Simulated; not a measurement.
# SrCrO3 (Pm-3m): phonons and vibrational spectra

Task: relax SrCrO3 (Pm-3m), then find its harmonic phonons.

Method: DFT PBEsol, scalar-relativistic, plane waves, PAW; PAW set soft_1.

**1. Starting point**

Symmetry: Pm-3m, No. 221, cubic system. Conventional cell: a = 3.893 Å, b = 3.893 Å, c = 3.893 Å, α = 90.00°, β = 90.00°, γ = 90.00°. Nearest to Sr lie 12 O at 2.75 Å. Nearest to Cr lie 6 O at 1.95 Å. Nearest to O lie 2 Cr at 1.95 Å and 4 Sr at 2.75 Å. Farther neighbours and most contacts between anions are not listed.

**2. A magnetic order at the starting cell, 5 atoms**

Phonons depend on the magnetic state, so simple orders are compared first, at the starting cell. This run starts ferromagnetic.

Input file input.yaml:

```yaml
crystal:
  lattice:
    - [3.893204, 0.0, 0.0]
    - [0.0, 3.893204, 0.0]
    - [0.0, 0.0, 3.893204]
  atoms:
    - { symbol: Sr, position: [0.5, 0.5, 0.5] }
    - { symbol: Cr, position: [0.0, 0.0, 0.0], spin: 3.0 }
    - { symbol: O, position: [0.5, 0.0, 0.0] }
    - { symbol: O, position: [0.0, 0.5, 0.0] }
    - { symbol: O, position: [0.0, 0.0, 0.5] }
kpoints:
  mp_grid: { grid: [8, 8, 8] }
hamiltonian:
  xc: pbesol
  pseudopotentials: { kind: paw, paw: { folder: soft_1 }, xc_functional: pbe }
scf:
  occupations: { method: gaussian, width: 0.05 }
  max_iter: 100
output:
  forces: true
  stress: true
  eigenvalues: true
  populations: true
magnetization:
  spin_polarized: true
```

Command:

```
dft run input.yaml --threads 4 --pin off --max-ram 10240MiB --backend cpu --events-out ev --progress --plain --runs-dir out
```

Numbers of over 12 decimals in the logs are rounded to 6 here.

What it wrote:

```text
Engine: dft, aarch64-unknown-linux-gnu
Pseudopotentials: kind: paw
Pseudopotential: Sr, paw, valence charge 10, recommended cutoff 420 eV (normal), soft_1/Sr.paw
Pseudopotential: Cr, paw, valence charge 14, recommended cutoff 420 eV (normal), soft_1/Cr.paw
Pseudopotential: O, paw, valence charge 6, recommended cutoff 420 eV (normal), soft_1/O.paw
[...]
k-point 34 ↓: bands = [... 17 lower, 9.7269, 9.7269, 9.7269, 12.9872, 12.9872, 12.9872, 15.9606, 15.9606, ... 3 higher]
--- Löwdin populations: 5 sites ---
  site symbol       q [e]    m [muB]
     0     Sr      8.2617     0.0142
     1     Cr     12.9162     1.8436
     2      O      6.8202     0.0322
     3      O      6.8202     0.0322
     4      O      6.8202     0.0322
  spilling = 0.008603 (of n_electrons = 42.000000)
[key lines of the parts left out:]
SCF converged after 11 iterations
Magnetization: 2.0000 μB (22.0000 up, 20.0000 down)
Free energy (F): -8528.467772 eV
Fermi energy:    10.706418 eV
P = ⅓ Tr σ = -12.7878 GPa (-127.878 kbar)
```

The job ended after 3.3 s (4 threads of Arm Neoverse V1, shared host; peak memory 0.41 GiB; 12 s of CPU time).

This step gave:

```
magnetization          : 2.000 μB
absolute magnetization : 2.099 μB
site moments           : 0.002450, 1.602, 0.01864, 0.01864, 0.01864 μB
pressure               : -12.79 GPa
volume per atom        : 11.80 Å³
gap on the k-mesh      : 0 eV
```

The cell carries a net spin moment of 2.00 μB and an absolute one of 2.10 μB.

**3. A magnetic order at the starting cell, 10 atoms**

Phonons depend on the magnetic state, so simple orders are compared first, at the starting cell. This run starts antiferromagnetic, q = (0.5, 0.5, 0.5).

System of this step: SrCrO3 (Pm-3m). It takes space group Pm-3m (No. 221, cubic). The conventional cell has a = 3.893 Å, b = 3.893 Å, c = 3.893 Å, α = 90.00°, β = 90.00°, γ = 90.00°. Nearest to Sr lie 12 O at 2.75 Å. Cr has 6 O at 1.95 Å nearest. O has 2 Cr at 1.95 Å and 4 Sr at 2.75 Å nearest. Farther neighbours and most contacts between anions are not listed.

input.yaml, the sections that differ from step 2:

```yaml
crystal:
  lattice:
    - [3.893204, 3.893204, 0.0]
    - [3.893204, 0.0, 3.893204]
    - [3.893204, 0.0, -3.893204]
  atoms:
    - { symbol: Sr, position: [0.5, 0.25, 0.75] }
    - { symbol: Sr, position: [0.5, 0.75, 0.25] }
    - { symbol: Cr, position: [0.0, 0.0, 0.0], spin: 3.0 }
    - { symbol: Cr, position: [0.0, 0.5, 0.5], spin: -3.0 }
    - { symbol: O, position: [0.0, 0.25, 0.25] }
    - { symbol: O, position: [0.0, 0.75, 0.75] }
    - { symbol: O, position: [0.5, 0.75, 0.75] }
    - { symbol: O, position: [0.5, 0.25, 0.25] }
    - { symbol: O, position: [0.0, 0.25, 0.75] }
    - { symbol: O, position: [0.0, 0.75, 0.25] }
# kpoints, hamiltonian, scf, output, magnetization: as in step 2
```

What it wrote:

```text
[...]
Crystal: 10 atoms, lattice volume = 118.019 Å³
Basis set: ecut = 420 eV, 2277 PW (Γ), exchange–correlation on 80×80×80 points (8 copies of the dense FFT grid, shifted against one another)
Bands: 55, of which v1, the nominal top of the filled ones, is band 42 counted from 1 (41 counted from 0)
Symmetry: 48 space group operations
[...]
site symbol       q [e]    m [muB]
     0     Sr      8.2640    -0.0000
     1     Sr      8.2640    -0.0000
     2     Cr     12.9586     1.6386
     3     Cr     12.9586    -1.6386
     4      O      6.8080     0.0000
     5      O      6.8080     0.0000
     6      O      6.8080     0.0000
     7      O      6.8080     0.0000
     8      O      6.8080     0.0000
     9      O      6.8080     0.0000
  spilling = 0.008413 (of n_electrons = 84.000000)
[key lines of the parts left out:]
SCF converged after 11 iterations
Magnetization: 0.0000 μB (42.0000 up, 42.0000 down)
Free energy (F): -17057.143819 eV
Fermi energy:    10.612656 eV
P = ⅓ Tr σ = -13.9848 GPa (-139.848 kbar)
```

Run time: 7.6 s. Hardware: 4 threads; peak memory 0.65 GiB.

The cell carries a net spin moment of 0.00 μB and an absolute one of 3.73 μB, so the moments cancel.

**4. A magnetic order at the starting cell, 10 atoms (run 2)**

Phonons depend on the magnetic state, so simple orders are compared first, at the starting cell. This run starts antiferromagnetic, q = (0, 0, 0.5).

input.yaml, the sections that differ from step 3:

```yaml
crystal:
  lattice:
    - [3.893204, 0.0, 0.0]
    - [0.0, 3.893204, 0.0]
    - [0.0, 0.0, 7.786408]
  atoms:
    - { symbol: Sr, position: [0.5, 0.5, 0.25] }
    - { symbol: Sr, position: [0.5, 0.5, 0.75] }
    - { symbol: Cr, position: [0.0, 0.0, 0.0], spin: 3.0 }
    - { symbol: Cr, position: [0.0, 0.0, 0.5], spin: -3.0 }
    - { symbol: O, position: [0.5, 0.0, 0.0] }
    - { symbol: O, position: [0.5, 0.0, 0.5] }
    - { symbol: O, position: [0.0, 0.5, 0.0] }
    - { symbol: O, position: [0.0, 0.5, 0.5] }
    - { symbol: O, position: [0.0, 0.0, 0.25] }
    - { symbol: O, position: [0.0, 0.0, 0.75] }
kpoints:
  mp_grid: { grid: [8, 8, 4] }
# hamiltonian, scf, output, magnetization: as in step 3
```

What it wrote:

```text
[...]
Crystal: 10 atoms, lattice volume = 118.019 Å³
Basis set: ecut = 420 eV, 2355 PW (Γ), exchange–correlation on 54×54×108 points (8 copies of the dense FFT grid, shifted against one another)
Bands: 55, of which v1, the nominal top of the filled ones, is band 42 counted from 1 (41 counted from 0)
Symmetry: 16 space group operations
[...]
site symbol       q [e]    m [muB]
     0     Sr      8.2580    -0.0000
     1     Sr      8.2580    -0.0000
     2     Cr     12.9446     1.7243
     3     Cr     12.9446    -1.7243
     4      O      6.8084    -0.0031
     5      O      6.8084     0.0031
     6      O      6.8084    -0.0031
     7      O      6.8084     0.0031
     8      O      6.8234     0.0000
     9      O      6.8234     0.0000
  spilling = 0.008504 (of n_electrons = 84.000000)
[key lines of the parts left out:]
SCF converged after 13 iterations
Magnetization: 0.0000 μB (42.0000 up, 42.0000 down)
Free energy (F): -17057.104274 eV
Fermi energy:    10.716521 eV
P = ⅓ Tr σ = -13.6861 GPa (-136.861 kbar)
```

Wall time 13 s (4 threads); peak memory 0.71 GiB; 49 s of CPU time.

The cell carries a net spin moment of 0.00 μB and an absolute one of 3.88 μB, so the moments cancel.

**5. The orders compared**

An antiferromagnetic start is carried into the relaxation if it ends more than 3 meV per atom below the ferromagnetic start.

This step gave:

```
start carried on : antiferromagnetic, q = (0.5, 0.5, 0.5)
```

Orders, by row:

```csv
starting order,atoms,energy from the first start (meV/atom),largest moment (μB),gap on mesh (eV),net moment of the cell (μB),order kept
ferromagnetic,5,0,1.6,0,2,yes
"antiferromagnetic, q = (0.5, 0.5, 0.5)",10,-21,1.46,0,0,yes
"antiferromagnetic, q = (0, 0, 0.5)",10,-17,1.51,0,0,yes
```

The start carried on is the antiferromagnetic, q = (0.5, 0.5, 0.5) one.

**6. Rough relaxation**

A rough relaxation comes first, because large forces or stress need no tight tolerances yet.

input.yaml, the sections that differ from step 4:

```yaml
crystal:
  lattice:
    - [3.893204, 3.893204, 0.0]
    - [3.893204, 0.0, 3.893204]
    - [3.893204, 0.0, -3.893204]
  atoms:
    - { symbol: Sr, position: [0.5, 0.25, 0.75] }
    - { symbol: Sr, position: [0.5, 0.75, 0.25] }
    - { symbol: Cr, position: [0.0, 0.0, 0.0], spin: 1.6 }
    - { symbol: Cr, position: [0.0, 0.5, 0.5], spin: -1.6 }
    - { symbol: O, position: [0.0, 0.25, 0.25] }
    - { symbol: O, position: [0.0, 0.75, 0.75] }
    - { symbol: O, position: [0.5, 0.75, 0.75] }
    - { symbol: O, position: [0.5, 0.25, 0.25] }
    - { symbol: O, position: [0.0, 0.25, 0.75] }
    - { symbol: O, position: [0.0, 0.75, 0.25] }
kpoints:
  mp_grid: { grid: [6, 6, 6] }
scf:
  occupations: { method: gaussian, width: 0.1 }
relax:
  adjacent_minimum: "off"
  f_tol: 0.05
  max_steps: 80
  cell: { stress_tol: 0.5 }
# hamiltonian, output, magnetization: as in step 4
```

What it wrote:

```text
[...]
Crystal: 10 atoms, lattice volume = 118.019 Å³
Basis set: ecut = 420 eV, 2277 PW (Γ), exchange–correlation on 80×80×80 points (8 copies of the dense FFT grid, shifted against one another)
Bands: 54, of which v1, the nominal top of the filled ones, is band 42 counted from 1 (41 counted from 0)
Symmetry: 48 space group operations
[...]
site symbol       q [e]    m [muB]
     0     Sr      8.2488    -0.0000
     1     Sr      8.2488    -0.0000
     2     Cr     13.0063     1.4797
     3     Cr     13.0063    -1.4797
     4      O      6.7965     0.0000
     5      O      6.7965     0.0000
     6      O      6.7965     0.0000
     7      O      6.7965     0.0000
     8      O      6.7965     0.0000
     9      O      6.7965     0.0000
  spilling = 0.008463 (of n_electrons = 84.000000)
[key lines of the parts left out:]
SCF converged after 9 iterations
Magnetization: 0.0000 μB (42.0000 up, 42.0000 down)
Free energy (F): -17057.626525 eV
Fermi energy:    12.193122 eV
P = ⅓ Tr σ = -0.2966 GPa (-2.966 kbar)
```

Elapsed: 17 s, on 4 threads; peak memory 0.59 GiB.

Relaxation path:

```csv
step,energy less that of the first step (eV),largest force component (eV/Å),pressure (GPa),volume (Å³)
1,0.0000,0.0000,-13.96,118.02
2,-0.4614,0.0000,-3.36,110.17
3,-0.4882,0.0000,0.55,107.90
4,-0.4878,0.0000,-0.02,108.21
5*,-0.4713,0.0000,-0.30,108.21
```

Relaxation steps marked * repeat the geometry before them on a plane-wave basis chosen anew for their cell, so energy and pressure can jump there.

The run keeps the 48 symmetry operations that it works with, so distortions that break them were not tested.

```csv
cell as run,before,after,change
a (Å),5.506,5.349,-2.9 %
b (Å),5.506,5.349,-2.9 %
c (Å),5.506,5.349,-2.9 %
volume (Å³/atom),11.80,10.82,-8.3 %
```

This step gave:

```yaml
absolute_magnetization: 3.393 μB
pressure: -0.2966 GPa
volume_per_atom: 10.82 Å³
```

In this step the volume went from 11.80 to 10.82 Å³/atom.

**7. Relaxation**

The cell and atoms are relaxed, since residual forces and stress would shift the frequencies.

input.yaml, the sections that differ from step 6:

```yaml
crystal:
  lattice:
    - [3.7821955608, 3.7821955608, 0.0]
    - [3.7821955608, 0.0, 3.7821955608]
    - [3.7821955608, 0.0, -3.7821955608]
  atoms:
    - { symbol: Sr, position: [0.5, 0.25, 0.75] }
    - { symbol: Sr, position: [0.5, 0.75, 0.25] }
    - { symbol: Cr, position: [0.0, 0.0, 0.0], spin: 1.43 }
    - { symbol: Cr, position: [0.0, 0.5, 0.5], spin: -1.43 }
    - { symbol: O, position: [0.0, 0.25, 0.25] }
    - { symbol: O, position: [0.0, 0.75, 0.75] }
    - { symbol: O, position: [0.5, 0.75, 0.75] }
    - { symbol: O, position: [0.5, 0.25, 0.25] }
    - { symbol: O, position: [0.0, 0.25, 0.75] }
    - { symbol: O, position: [0.0, 0.75, 0.25] }
kpoints:
  mp_grid: { grid: [10, 10, 10] }
relax:
  adjacent_minimum: "off"
  f_tol: 0.005
  max_steps: 80
  cell: { stress_tol: 0.05 }
# hamiltonian, scf, output, magnetization: as in step 6
```

What it wrote:

```text
[...]
Crystal: 10 atoms, lattice volume = 108.209 Å³
Basis set: ecut = 420 eV, 2085 PW (Γ), exchange–correlation on 72×72×72 points (8 copies of the dense FFT grid, shifted against one another)
Bands: 54, of which v1, the nominal top of the filled ones, is band 42 counted from 1 (41 counted from 0)
Symmetry: 48 space group operations
[...]
site symbol       q [e]    m [muB]
     0     Sr      8.2488    -0.0000
     1     Sr      8.2488    -0.0000
     2     Cr     13.0062     1.4824
     3     Cr     13.0062    -1.4824
     4      O      6.7964     0.0000
     5      O      6.7964     0.0000
     6      O      6.7964     0.0000
     7      O      6.7964     0.0000
     8      O      6.7964     0.0000
     9      O      6.7964     0.0000
  spilling = 0.008471 (of n_electrons = 84.000000)
[key lines of the parts left out:]
SCF converged after 8 iterations
Magnetization: 0.0000 μB (42.0000 up, 42.0000 down)
Free energy (F): -17057.625943 eV
Fermi energy:    12.225741 eV
P = ⅓ Tr σ = -0.0070 GPa (-0.070 kbar)
```

Run time: 33 s. Hardware: 4 threads; peak memory 0.74 GiB.

Little changed from the start: no atom moved by 0.005 Å and no cell edge by 0.1 %.

This step gave:

| Item | Value |
| --- | --- |
| absolute magnetization | 3.399 μB |
| pressure | -0.007024 GPa |
| volume per atom | 10.81 Å³ |

In this step the volume went from 10.82 to 10.81 Å³/atom.

**8. Tight relaxation**

Phonons need a cell at rest on their own settings, so the relaxation is repeated with tight tolerances on forces and stress on the k mesh and occupations of the first response run.

input.yaml, the sections that differ from step 7:

```yaml
crystal:
  lattice:
    - [3.780485576, 3.780485576, 0.0]
    - [3.780485576, 0.0, 3.780485576]
    - [3.780485576, 0.0, -3.780485576]
  atoms:
    - { symbol: Sr, position: [0.5, 0.25, 0.75] }
    - { symbol: Sr, position: [0.5, 0.75, 0.25] }
    - { symbol: Cr, position: [0.0, 0.0, 0.0], spin: 1.44 }
    - { symbol: Cr, position: [0.0, 0.5, 0.5], spin: -1.44 }
    - { symbol: O, position: [0.0, 0.25, 0.25] }
    - { symbol: O, position: [0.0, 0.75, 0.75] }
    - { symbol: O, position: [0.5, 0.75, 0.75] }
    - { symbol: O, position: [0.5, 0.25, 0.25] }
    - { symbol: O, position: [0.0, 0.25, 0.75] }
    - { symbol: O, position: [0.0, 0.75, 0.25] }
kpoints:
  mp_grid: { grid: [12, 12, 12] }
scf:
  occupations: { method: gaussian, width: 0.15 }
relax:
  adjacent_minimum: "off"
  f_tol: 0.001
  max_steps: 60
  cell: { stress_tol: 0.01 }
# hamiltonian, output, magnetization: as in step 7
```

What it wrote:

```text
[...]
Crystal: 10 atoms, lattice volume = 108.062 Å³
Basis set: ecut = 420 eV, 2085 PW (Γ), exchange–correlation on 72×72×72 points (8 copies of the dense FFT grid, shifted against one another)
Bands: 54, of which v1, the nominal top of the filled ones, is band 42 counted from 1 (41 counted from 0)
Symmetry: 48 space group operations
[...]
site symbol       q [e]    m [muB]
     0     Sr      8.2487     0.0000
     1     Sr      8.2487     0.0000
     2     Cr     13.0053     1.4834
     3     Cr     13.0053    -1.4834
     4      O      6.7967    -0.0000
     5      O      6.7967    -0.0000
     6      O      6.7967    -0.0000
     7      O      6.7967    -0.0000
     8      O      6.7967    -0.0000
     9      O      6.7967    -0.0000
  spilling = 0.008473 (of n_electrons = 84.000000)
[key lines of the parts left out:]
SCF converged after 10 iterations
Magnetization: 0.0000 μB (42.0000 up, 42.0000 down)
Free energy (F): -17057.646300 eV
Fermi energy:    12.224604 eV
P = ⅓ Tr σ = 0.0011 GPa (0.011 kbar)
```

It took 51 s on 4 threads; peak memory 0.86 GiB; 3.3 min of CPU time.

Little changed from the start: no atom moved by 0.005 Å and no cell edge by 0.1 %.

This step gave:

| Quantity | Value |
| --- | --- |
| absolute magnetization | 3.401 μB |
| pressure | 0.001145 GPa |

The forces vanish by symmetry and the pressure is 0.001 GPa, within the tolerances set. The cell now holds 10.81 Å³/atom.

[end of part 1 of 2]

[Logs are printed without paths, hosts, clocks, repeated set-up lines and the standing remarks that a program may print on its own settings, such as how far it seeks lower states.]

[Hosts, paths, dates, database ids (printed as entryN), source tags and the programs' standing remarks are cut or masked in the printed files.]
